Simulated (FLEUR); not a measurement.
# Collinear magnetic orders of CoTe with FLEUR, part 2 of 3

Wanted: the moments of CoTe and the energy of each order that was tried.

FLEUR MaX-R8.1; PBE with U = 3.5 eV on Co d; all-electron FLAPW, Dirac cores, scalar-relativistic bands.

So far, largest spin moment in the muffin-tin sphere (μB): step 2 (start 1: ferro ++) 1.42.

The database entry behind the starting cell differs from later determinations by our own check (0.1 to 0.3 % short, probably kX units), so it need not match the best structure at ambient conditions.

### Step 3. Start 2: antiferro q=(0,1/2,0) +--+

An opposed order shows whether neighbours prefer unlike signs.

This order needs a doubled cell of 8 atoms. The mesh is halved along the doubled vector, so that both cells sample the same points. The k list default-1 (kpts.xml, not shown) is a Γ-centred 8×4×4 mesh.

inp.xml reads:

```
<?xml version="1.0" encoding="UTF-8" standalone="no"?>
<fleurInput fleurInputVersion="0.39">
   <comment>
      CoTe
   </comment>
   <calculationSetup>
      <cutoffs Kmax="3.6" Gmax="10.8" GmaxXC="10.8" numbands="0"/>
      <scfLoop itmax="120" minDistance="0.0001" maxIterBroyd="15" imix="Anderson" alpha="0.05" precondParam="0.0" spinf="2.0" sdNocoIR="T"/>
      <coreElectrons ctail="T" frcor="F" kcrel="0" coretail_lmax="0"/>
      <xcFunctional name="pbe" relativisticCorrections="F"/>
      <magnetism jspins="2"/>
      <soc l_soc="F" theta="0.0" phi="0.0" spav="F"/>
      <expertModes spex="0" secvar="F"/>
      <geometryOptimization l_f="F" forcealpha="1.0" forcemix="BFGS" epsdisp="0.00001" epsforce="0.00001"/>
      <ldaU l_linMix="F" mixParam="0.05" spinf="1.0"/>
   </calculationSetup>
   <cell>
      <bzIntegration valenceElectrons="132.0" mode="hist" fermiSmearingEnergy="0.00183747">
         <kPointListSelection listName="default-1"/>
         <xi:include xmlns:xi="http://www.w3.org/2001/XInclude" href="kpts.xml"> </xi:include>
      </bzIntegration>
      <xi:include xmlns:xi="http://www.w3.org/2001/XInclude" href="sym.xml"> </xi:include>
      <bulkLattice scale="1.0">
         <bravaisMatrix>
            <row-1>    7.3434757201955998     0.0000000000000000     0.0000000000000000</row-1>
            <row-2>   -7.3434757201955998    12.7192730515033130     0.0000000000000000</row-2>
            <row-3>    0.0000000000000000     0.0000000000000000    10.1289320278560009</row-3>
         </bravaisMatrix>
      </bulkLattice>
   </cell>
   <atomSpecies>
      <species name="Cobalt (Co3.000" element="Co" atomicNumber="27">
         <mtSphere radius="2.41" gridPoints="797" logIncrement="0.015"/>
         <atomicCutoffs lmax="10" lnonsphr="8"/>
         <electronConfig flipSpins="F">
            <coreConfig>(1s1/2) (2s1/2) (2p1/2) (2p3/2)</coreConfig>
            <valenceConfig>(3s1/2) (3p1/2) (3p3/2) (4s1/2) (3d3/2) (3d5/2)</valenceConfig>
            <stateOccupation state="(3d3/2)" spinUp="2.0" spinDown="0.8"/>
            <stateOccupation state="(3d5/2)" spinUp="3.0" spinDown="1.2"/>
         </electronConfig>
         <energyParameters s="4" p="4" d="3" f="4"/>
         <ldaU l="2" U="3.5" J="0.0" l_amf="F"/>
         <lo type="SCLO" l="0" n="3" eDeriv="0"/>
         <lo type="SCLO" l="1" n="3" eDeriv="0"/>
      </species>
      <species name="Cobalt (Co-3.000" element="Co" atomicNumber="27">
         <mtSphere radius="2.41" gridPoints="797" logIncrement="0.015"/>
         <atomicCutoffs lmax="10" lnonsphr="8"/>
         <electronConfig flipSpins="F">
            <coreConfig>(1s1/2) (2s1/2) (2p1/2) (2p3/2)</coreConfig>
            <valenceConfig>(3s1/2) (3p1/2) (3p3/2) (4s1/2) (3d3/2) (3d5/2)</valenceConfig>
            <stateOccupation state="(3d3/2)" spinUp="0.8" spinDown="2.0"/>
            <stateOccupation state="(3d5/2)" spinUp="1.2" spinDown="3.0"/>
         </electronConfig>
         <energyParameters s="4" p="4" d="3" f="4"/>
         <ldaU l="2" U="3.5" J="0.0" l_amf="F"/>
         <lo type="SCLO" l="0" n="3" eDeriv="0"/>
         <lo type="SCLO" l="1" n="3" eDeriv="0"/>
      </species>
      <species name="Tellurium (Te)" element="Te" atomicNumber="52">
         <mtSphere radius="2.41" gridPoints="797" logIncrement="0.016"/>
         <atomicCutoffs lmax="10" lnonsphr="8"/>
         <electronConfig flipSpins="F">
            <coreConfig>(1s1/2) (2s1/2) (2p1/2) (2p3/2) (3s1/2) (3p1/2) (3p3/2) (4s1/2) (3d3/2) (3d5/2) (4p1/2) (4p3/2)</coreConfig>
            <valenceConfig>(5s1/2) (4d3/2) (4d5/2) (5p1/2) (5p3/2)</valenceConfig>
            <stateOccupation state="(5p1/2)" spinUp="0.666667" spinDown="0.666667"/>
            <stateOccupation state="(5p3/2)" spinUp="1.333333" spinDown="1.333333"/>
         </electronConfig>
         <energyParameters s="5" p="5" d="5" f="4"/>
         <lo type="SCLO" l="2" n="4" eDeriv="0"/>
      </species>
   </atomSpecies>
   <atomGroups>
      <atomGroup species="Cobalt (Co3.000">
         <relPos label="                   1">.0000000000 .0000000000 .0000000000</relPos>
         <relPos label="                   4">.0000000000 1.000/2.000 1.000/2.000</relPos>
         <force calculate="T" relaxXYZ="TTT"/>
      </atomGroup>
      <atomGroup species="Cobalt (Co-3.000">
         <relPos label="                   2">.0000000000 1.000/2.000 .0000000000</relPos>
         <relPos label="                   3">.0000000000 .0000000000 1.000/2.000</relPos>
         <force calculate="T" relaxXYZ="TTT"/>
      </atomGroup>
      <atomGroup species="Tellurium (Te)">
         <relPos label="                   5">1.000/3.000 1.000/3.000 1.000/4.000</relPos>
         <relPos label="                   6">1.000/3.000 -1.000/6.000 1.000/4.000</relPos>
         <relPos label="                   7">-1.000/3.000 1.000/6.000 -1.000/4.000</relPos>
         <relPos label="                   8">-1.000/3.000 -1.000/3.000 -1.000/4.000</relPos>
         <force calculate="T" relaxXYZ="TTT"/>
      </atomGroup>
   </atomGroups>
   <output dos="F" band="F" slice="F">
      <bandDOS minEnergy="-.5*Htr" maxEnergy="0.5*Htr" sigma="0.015" storeEVData="T"/>
      <plotting iplot="0" polar="F">
         <plot TwoD="T" vec1="  1.0  0.0  0.0" vec2="  0.0  1.0  0.0" vec3="  0.0  0.0  1.0" zero="  0.0  0.0  0.0" file="plot"/>
      </plotting>
      <moessbauerParams electricFieldGradient="F" isomerShift="F" coreHyperfine="F" valenceHyperfine="F"/>
   </output>
</fleurInput>
```

crystal.txt reads:

```
CoTe
&input film=F cartesian=F /
3.88600000000  0.00000000000  0.00000000000
-3.88600000000  6.73074943820  0.00000000000
0.00000000000  0.00000000000  5.36000000000
1.8897261246
1.0 1.0 1.0

8
27 0.00000000000  0.00000000000  0.00000000000 : 3.000
27 0.00000000000  0.50000000000  0.00000000000 : -3.000
27 0.00000000000  0.00000000000  0.50000000000 : -3.000
27 0.00000000000  0.50000000000  0.50000000000 : 3.000
52 0.33333333338  0.33333333338  0.25000000000
52 0.33333333338  0.83333333338  0.25000000000
52 0.66666666662  0.16666666662  0.75000000000
52 0.66666666662  0.66666666662  0.75000000000

&kpt div1=8 div2=4 div3=4 gamma=T /
```

Started as:

```bash
$ OMP_NUM_THREADS=1 inpgen -f crystal.txt > inpgen.log  # inp.xml is then edited as shown
$ OMP_NUM_THREADS=1 mpirun -n 8 fleur_MPI > fleur.log
```

The program printed:

```text
[banner, memory and clock lines left out]
Welcome to FLEUR        (www.flapw.de)
      MaX-Release 8.1          (www.max-centre.eu)

 ========== k-point set info ==========
 Selected k-point list: default-1
 k-point list type: mesh
 0 x 0 x 0
 Number of k points: 56

 ------------Calculation Setup---------------------------
 Number of PE/node        :            8
 Number of OMP-threads    :            1
 k-points in parallel     :            8
 pe's per k-point         :            1
 No of k-point loops      :            7
 Eigenvalue solver        :       lapack
 Number of basis functions:          856
 Approximate size of matrices (H+S) per k-point:         0.011 GB
 no density matrix found ... skipping LDA+U
 Reset of history
 Iteration:     1   Distance:      40.87148025 me/bohr^3
 Iteration:     2   Distance:      36.57454733 me/bohr^3
 Iteration:     3   Distance:      31.33146036 me/bohr^3
 Iteration:     4   Distance:      25.41547676 me/bohr^3
 Iteration:     5   Distance:      15.24463105 me/bohr^3
 Iteration:     6   Distance:       6.03277632 me/bohr^3
 Iteration:     7   Distance:       3.94760254 me/bohr^3
 Iteration:     8   Distance:       2.17724872 me/bohr^3
 Iteration:     9   Distance:       1.51731326 me/bohr^3
 Iteration:    10   Distance:       1.27311170 me/bohr^3
[... 16 iterations left out ...]
 Iteration:    27   Distance:       0.00145500 me/bohr^3
 Iteration:    28   Distance:       0.00118784 me/bohr^3
 Iteration:    29   Distance:       0.00060076 me/bohr^3
 Iteration:    30   Distance:       0.00050003 me/bohr^3
 Iteration:    31   Distance:       0.00049212 me/bohr^3
 Iteration:    32   Distance:       0.00037570 me/bohr^3
 Iteration:    33   Distance:       0.00028153 me/bohr^3
 Iteration:    34   Distance:       0.00016730 me/bohr^3
 Iteration:    35   Distance:       0.00012055 me/bohr^3
 Iteration:    36   Distance:       0.00005120 me/bohr^3

 ********************************************************************
 Run finished successfully
 Stop message:
   all done
 ********************************************************************

--- out.xml (last complete iteration) ---
<iteration numberForCurrentRun="   36" overallNumber="   36">
         [... left out ...]
         <bandgap value="0.0000000006" units="eV"/>
         <sumValenceSingleParticleEnergies value="-92.8625455326" units="Htr"/>
         <FermiEnergy value="0.3749521653" units="Htr"/>
         <valenceDensity>
            <mtCharges spin="1">
               <mtCharge atomType="1" total="8.9410718" s="1.2020566" p="3.2223959" d="4.4993635" f="0.0141937"/>
               <mtCharge atomType="2" total="7.4498800" s="1.1873277" p="3.2217100" d="3.0233430" f="0.0141727"/>
               <mtCharge atomType="3" total="6.7358044" s="0.6850479" p="1.0103170" d="5.0230044" f="0.0142388"/>
            </mtCharges>
            <mtCharges spin="2">
               <mtCharge atomType="1" total="7.4498800" s="1.1873277" p="3.2217100" d="3.0233430" f="0.0141727"/>
               <mtCharge atomType="2" total="8.9410718" s="1.2020566" p="3.2223959" d="4.4993635" f="0.0141937"/>
               <mtCharge atomType="3" total="6.7358044" s="0.6850479" p="1.0103170" d="5.0230044" f="0.0142388"/>
            </mtCharges>
            <spinDependentCharge spin="1" total="66.0000000" interstitial="6.2748790" mtSpheres="59.7251210"/>
            <spinDependentCharge spin="2" total="66.0000000" interstitial="6.2748790" mtSpheres="59.7251210"/>
            <totalCharge value="132.0000000000"/>
         </valenceDensity>
         [... left out ...]
         <magneticMomentsInMTSpheres units="muBohr">
            <globalMagMoment atomType="1" vec="0.00000   0.00000   1.49119"/>
            <localMagMoment atomType="1" vec="0.00000   0.00000   1.49119"/>
            <globalMagMoment atomType="2" vec="0.00000   0.00000  -1.49119"/>
            <localMagMoment atomType="2" vec="0.00000   0.00000  -1.49119"/>
            <globalMagMoment atomType="3" vec="0.00000   0.00000   0.00000"/>
            <localMagMoment atomType="3" vec="0.00000   0.00000   0.00000"/>
         </magneticMomentsInMTSpheres>
         [... left out ...]
         <totalEnergy value="   -32761.1772107917" units="Htr">
            <sumOfEigenvalues value="   -19686.4434918335">
               <coreElectrons value="-19593.5809463008"/>
               <valenceElectrons value="-92.8625455326"/>
            </sumOfEigenvalues>
            <densityCoulombPotentialIntegral value="-52864.4815713866"/>
            <densityEffectivePotentialIntegral value="-54095.3462923868"/>
            <chargeDenXCDenIntegral value="-944.1813333278"/>
            <FockExchangeEnergyValence value="0.0000000000"/>
            <FockExchangeEnergyCore value="0.0000000000"/>
         [... left out ...]
            <dftUCorrection value="-1.6353603461"/>
            <tkbTimesEntropy value="0.0005855658"/>
            <freeEnergy value="-32761.1777963575"/>
            <extrapolationTo0K value="-32761.1775035746"/>
         </totalEnergy>
         [... left out ...]
         <ldaUDensityMatrixConvergence>
            <distance spin="1" distance="0.000007"/>
            <distance spin="2" distance="0.000007"/>
         </ldaUDensityMatrixConvergence>
         <densityConvergence units="me/bohr^3">
            <chargeDensity spin="1" distance="0.0000334431"/>
            <chargeDensity spin="2" distance="0.0000334444"/>
            <overallChargeDensity distance="0.0000511971"/>
            <spinDensity distance="0.0000430441"/>
         </densityConvergence>
      </iteration>
```

The job ended after 5.2 min (8 MPI ranks of Arm Neoverse V2, shared host; peak memory 1.2 GiB; 42 min of CPU time).

Spin moment in the muffin-tin sphere by atom:

```tsv
atom	spin moment in the muffin-tin sphere (μB)
Co1	1.49
Co2	-1.49
Co3	-1.49
Co4	1.49
Te5	0.00
Te6	0.00
Te7	0.00
Te8	0.00
```

Numbers from this step:

```yaml
free_energy: -891477.0629 eV
program_s_band_gap_on_this_mesh_in_a_metal_only_a_level_spacing: 6.00e-10 eV
magnetization: 0 μB
final_state: antiferromagnetic
```

It lies 18.8 meV a seeded atom over the first start, and its largest moment is 1.49 μB against 1.42 μB.

### Step 4. Run 3 (antiferro +-)

Another pattern of signs weighs the neighbour shells otherwise.

The k list default-1 (kpts.xml, not shown) is a Γ-centred 8×8×4 mesh.

Edit inp.xml of step 3 so:

```diff
@@ -17,3 +17,3 @@
    <cell>
-      <bzIntegration valenceElectrons="132.0" mode="hist" fermiSmearingEnergy="0.00183747">
+      <bzIntegration valenceElectrons="66.0" mode="hist" fermiSmearingEnergy="0.00183747">
          <kPointListSelection listName="default-1"/>
@@ -25,3 +25,3 @@
             <row-1>    7.3434757201955998     0.0000000000000000     0.0000000000000000</row-1>
-            <row-2>   -7.3434757201955998    12.7192730515033130     0.0000000000000000</row-2>
+            <row-2>   -3.6717378600977999     6.3596365257516565     0.0000000000000000</row-2>
             <row-3>    0.0000000000000000     0.0000000000000000    10.1289320278560009</row-3>
@@ -75,3 +75,2 @@
          <relPos label="                   1">.0000000000 .0000000000 .0000000000</relPos>
-         <relPos label="                   4">.0000000000 1.000/2.000 1.000/2.000</relPos>
          <force calculate="T" relaxXYZ="TTT"/>
@@ -79,4 +78,3 @@
       <atomGroup species="Cobalt (Co-3.000">
-         <relPos label="                   2">.0000000000 1.000/2.000 .0000000000</relPos>
-         <relPos label="                   3">.0000000000 .0000000000 1.000/2.000</relPos>
+         <relPos label="                   2">.0000000000 .0000000000 1.000/2.000</relPos>
          <force calculate="T" relaxXYZ="TTT"/>
@@ -84,6 +82,4 @@
       <atomGroup species="Tellurium (Te)">
-         <relPos label="                   5">1.000/3.000 1.000/3.000 1.000/4.000</relPos>
-         <relPos label="                   6">1.000/3.000 -1.000/6.000 1.000/4.000</relPos>
-         <relPos label="                   7">-1.000/3.000 1.000/6.000 -1.000/4.000</relPos>
-         <relPos label="                   8">-1.000/3.000 -1.000/3.000 -1.000/4.000</relPos>
+         <relPos label="                   3">1.000/3.000 -1.000/3.000 1.000/4.000</relPos>
+         <relPos label="                   4">-1.000/3.000 1.000/3.000 -1.000/4.000</relPos>
          <force calculate="T" relaxXYZ="TTT"/>
```

crystal.txt reads:

```
CoTe
&input film=F cartesian=F /
3.88600000000  0.00000000000  0.00000000000
-1.94300000000  3.36537471910  0.00000000000
0.00000000000  0.00000000000  5.36000000000
1.8897261246
1.0 1.0 1.0

4
27 0.00000000000  0.00000000000  0.00000000000 : 3.000
27 0.00000000000  0.00000000000  0.50000000000 : -3.000
52 0.33333333333  0.66666666667  0.25000000000
52 0.66666666667  0.33333333333  0.75000000000

&kpt div1=8 div2=8 div3=4 gamma=T /
```

The program printed:

```text
[banner, memory and clock lines left out]
Welcome to FLEUR        (www.flapw.de)
      MaX-Release 8.1          (www.max-centre.eu)

 ========== k-point set info ==========
 Selected k-point list: default-1
 k-point list type: mesh
 0 x 0 x 0
 Number of k points: 40

 [... set-up left out ...]
 no density matrix found ... skipping LDA+U
 Reset of history
 Iteration:     1   Distance:      41.81723900 me/bohr^3
 Iteration:     2   Distance:      38.23906975 me/bohr^3
 Iteration:     3   Distance:      32.61615095 me/bohr^3
 Iteration:     4   Distance:      27.39331690 me/bohr^3
[...]
[... left out ...]
            <freeEnergy value="-16380.5751063177"/>
            <extrapolationTo0K value="-16380.5746866043"/>
         </totalEnergy>
         [... left out ...]
         <ldaUDensityMatrixConvergence>
            <distance spin="1" distance="0.000004"/>
            <distance spin="2" distance="0.000004"/>
         </ldaUDensityMatrixConvergence>
         <densityConvergence units="me/bohr^3">
            <chargeDensity spin="1" distance="0.0000379332"/>
            <chargeDensity spin="2" distance="0.0000374422"/>
            <overallChargeDensity distance="0.0000632772"/>
            <spinDensity distance="0.0000409596"/>
         </densityConvergence>
      </iteration>
```

Run time: 50 s. Hardware: 8 MPI ranks; peak memory 0.58 GiB; 6.7 min of CPU time.

Spin moment in the muffin-tin sphere by atom:

```tsv
atom	spin moment in the muffin-tin sphere (μB)
Co1	1.38
Co2	-1.38
Te3	0.00
Te4	0.00
```

This step gave:

```
free energy                                                       : -445738.1561 eV
program's band gap on this mesh (in a metal only a level spacing) : 0.01301 eV
magnetization                                                     : 0 μB
final state                                                       : antiferromagnetic
```

It lies 206 meV a seeded atom over the first start, and its largest moment is 1.38 μB against 1.42 μB.

(Part 2 of 3 ends here.)

[Logs and program files are shortened in this print: banners, set-up blocks, solver, clock and traceback lines can be left out without a mark of their own.]

[Logs are printed without paths, hosts, clocks, repeated set-up lines and the standing remarks that a program may print on its own settings, such as how far it seeks lower states.]

[Hosts, paths, dates, database ids (printed as entryN), source tags and the programs' standing remarks are cut or masked in the printed files.]

[Where a cell is said to come from a database of computed structures, the database is the Materials Project.]
